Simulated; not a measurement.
# Debugging a many-body input for H6PbCBr3N (Pm)

Aim: the G0W0 gap of H6PbCBr3N (Pm). The first input has a fault.

Main program and level: unnamed code; G0W0 on r2SCAN, plane waves, PAW.

## 1. Set-up

The structure is monoclinic, space group Pm (No. 6). The conventional cell has a = 6.039 Å, b = 6.060 Å, c = 6.128 Å, α = 90.00°, β = 90.07°, γ = 90.00°. H has 1 N at 1.04 Å nearest. Nearest to H lie 1 N at 1.04 Å. H has 1 C at 1.09 Å nearest. Nearest to H lie 1 C at 1.10 Å. Nearest to Pb lie 6 Br at 2.98 to 3.11 Å. C has 3 H at 1.09 to 1.10 Å and 1 N at 1.49 Å nearest. Farther neighbours and most contacts between anions are not listed.

The cell and positions are those that the Materials Project relaxed with its own functionals (PBE, PBE+U or r2SCAN), kept fixed. Spin-orbit coupling is left out unless a step names it. The default PAW set here is soft_2. Its files were made with PBE.

## 2. First try

Input file input.yaml:

```yaml
crystal:
  lattice:
    - [6.038531, 0.0, 0.0]
    - [0.0, 6.05968, 0.0]
    - [-0.007679, 0.0, 6.128174]
  atoms:
    - { symbol: H, position: [0.218258, 0.862101, 0.96819] }
    - { symbol: H, position: [0.177786, 0.0, 0.198636] }
    - { symbol: H, position: [0.825095, 0.851944, 0.061619] }
    - { symbol: H, position: [0.869341, 0.0, 0.811715] }
    - { symbol: H, position: [0.825095, 0.148056, 0.061619] }
    - { symbol: H, position: [0.218258, 0.137899, 0.96819] }
    - { symbol: Pb, position: [0.475266, 0.5, 0.477994] }
    - { symbol: C, position: [0.897311, 0.0, 0.98852] }
    - { symbol: Br, position: [0.430028, 0.5, 0.972748] }
    - { symbol: Br, position: [0.434852, 0.0, 0.512708] }
    - { symbol: Br, position: [0.966538, 0.5, 0.440736] }
    - { symbol: "N", position: [0.140606, 0.0, 0.032465] }
kpoints:
  mp_grid: { grid: [2, 2, 2] }
hamiltonian:
  xc: r2scan
scf:
  occupations: { method: fixed }
gw:
  n_empty_bands: 2
  ecut_chi: 80
  qp_bands: [v4, c4]
  qp_kpoints: band_edges
  screening: { model: contour_deformation }
```

Started as:

```bash
$ dft run input.yaml --threads 3 --pin off --max-ram 92160MiB --backend cuda --events-out ev --progress --plain --runs-dir out --devices 1 --max-vram 13GiB  # rebuilt from the run's record
```

Numbers of over 12 decimals in the logs are rounded to 6 here.

The program printed:

```text
Error: invalid value for `gw.qp_bands`: [v4, c4] must end among the 27 bands that are solved (gw.n_empty_bands), of which c2 is the highest
```

Elapsed: 0.25 s, on 3 threads of AMD EPYC 7R13 (Zen 3), shared host; peak memory 0.12 GiB.

Q: What is the fault?

The input was rejected at the start.

The program's message: “Error: invalid value for `gw.qp_bands`: [v4, c4] must end among the 27 bands that are solved (gw.n_empty_bands), of which c2 is the highest”

The fault: two empty bands. The screening and the self-energy are sums over empty states, and two bands hold almost none of them; where the cut also splits a degenerate level, the program refuses for that.

## 3. A better input

Now the one-shot GW correction: screening in the RPA, then the self-energy of the levels asked for.

input.yaml: that of step 2 with these lines changed.

```diff
@@ -25,4 +25,4 @@
 gw:
-  n_empty_bands: 2
-  ecut_chi: 80
+  n_empty_bands: 153
+  ecut_chi: 45
   qp_bands: [v4, c4]
```

The program printed:

```text
GPUs: using 1 of 1 available (devices: 1).
[...]
device memory: the entry about to start is reckoned to put 3.0 GiB on a device that reports 61.8 GiB free (of which the cap on the GPU budget leaves the run 13.0 GiB)
GPU FFT provider: cuFFT
GPU libraries: cuBLAS 13.8.2, cuFFT 12.4.0, cuSOLVER 12.3.4
Crystal: 12 atoms, lattice volume = 224.239 Å³
Basis set: ecut = 500 eV, 5671 PW (Γ), exchange–correlation on 180×180×180 points (64 copies of the dense FFT grid, shifted against one another)
Bands: 37, of which v1, the nominal top of the filled ones, is band 25 counted from 1 (24 counted from 0)
Symmetry: 2 space group operations
[...]
k-points: 8
[...]
GPU buffer pool allocated for 91125 grid points (all kernels)
GPU transforms: local potential and band sums: pruned to the plane-wave sphere, on 45×45×45
[...]
0    22     -0.2226   -19.0598     3.0371   -15.4921  0.7519    -0.7607    -0.7531  root
     0    23     -0.1160   -19.1095     2.9895   -15.6245  0.7520    -0.6182    -0.6116  root
     0    24      0.1933   -19.0750     3.0320   -15.5395  0.7479    -0.3173    -0.3102  root
     0    25      0.2134   -19.0781     3.0247   -15.5554  0.7476    -0.2916    -0.2846  root
     0    26      5.8321    -4.0799    -3.2752    -7.7703  0.8153     6.2507     6.2473  root
     0    27      6.9206    -8.3073    -3.5886   -12.6531  0.7604     7.7006     7.6778  root
     0    28      7.0236    -7.8590    -3.5902   -12.1899  0.7652     7.7857     7.7643  root
     0    29      7.5237    -4.0557    -3.2935    -7.8044  0.8016     7.9838     7.9789  root
[...]
7    26      3.7369    -7.5029    -3.1799   -11.3304  0.7899     4.3935     4.3845  root
     7    27      3.7567    -7.4702    -3.1868   -11.3121  0.7906     4.4209     4.4117  root
     7    28      3.9744    -7.6829    -3.1676   -11.5160  0.7905     4.6495     4.6399  root
     7    29      7.0654    -4.0096    -3.4286    -8.0346  0.8110     7.6690     7.6617  root
[key lines of the parts left out:]
SCF converged after 8 iterations
Free energy (F): -21037.951761 eV
Fermi energy:    1.317335 eV
```

It took 8.2 s on 1 × NVIDIA H100 80GB HBM3 (shared by 6 runs) with 3 threads; peak memory 1.5 GiB.

Numbers from this step:

```yaml
bands_summed: 178
rpa_eps_infinity_on_this_mesh_eigenvalues: 5.010, 5.325, 5.994
plane_waves_in_the_screening_matrix: 159
q_points_in_the_mesh: 8
g0w0_gap_on_the_mesh: 3.222 eV
k_of_the_valence_top: -0.5, -0.5, -0.5
k_of_the_conduction_bottom: -0.5, -0.5, -0.5
starting_gap_on_the_mesh: 2.420 eV
z_at_the_valence_top: 0.7761
z_at_the_conduction_bottom: 0.7899
least_direct_g0w0_gap_on_the_computed_points: 3.222 eV
```

The gap on the mesh goes from 2.42 eV to 3.22 eV, a correction of +0.80 eV. Between the two edge states, bare exchange in place of the xc potential would open the gap by 5.96 eV, and correlation takes back 5.16 eV.

## 4. Outcome

- first try: refused after 0.25 s
- better run: G0W0 gap on the mesh 3.22 eV (2×2×2 mesh, 153 empty bands, screening to 45 eV)

In words: The second run differs in: empty bands and screening cutoff (eV). Bands and cutoff are finite, so the gap is not at the basis limit. The miss can reach some tenths of an eV and take either sign; the mesh is an error of its own. The 2×2×2 mesh is coarse for this cell (its supercell is 12 Å along the shortest edge). The RPA ε∞ on it, from the r2SCAN start, is 5.01, 5.32 and 5.99; such meshes misread the long-range screening, most where the gap is narrow. Where an edge is built on 6p states of lead, bismuth or thallium, scalar-relativistic gaps usually stand too wide, by a few tenths to over one eV. The many-body steps are scalar-relativistic: spin-orbit coupling is not in them.

[Paths, hosts, dates, memory and timing lines, banners, echoed tables and standing remarks are left out of the program output.]

[Logs are printed without paths, hosts, clocks, repeated set-up lines and the standing remarks that a program may print on its own settings, such as how far it seeks lower states.]

[Runs of the session that timed out or met a known fault of the program may be left out.]

[Cells called generated may have been cut or substituted from an entry of the Crystallography Open Database or the Materials Project.]

[Hosts, paths, dates, database ids (printed as entryN), source tags and the programs' standing remarks are cut or masked in the printed files.]
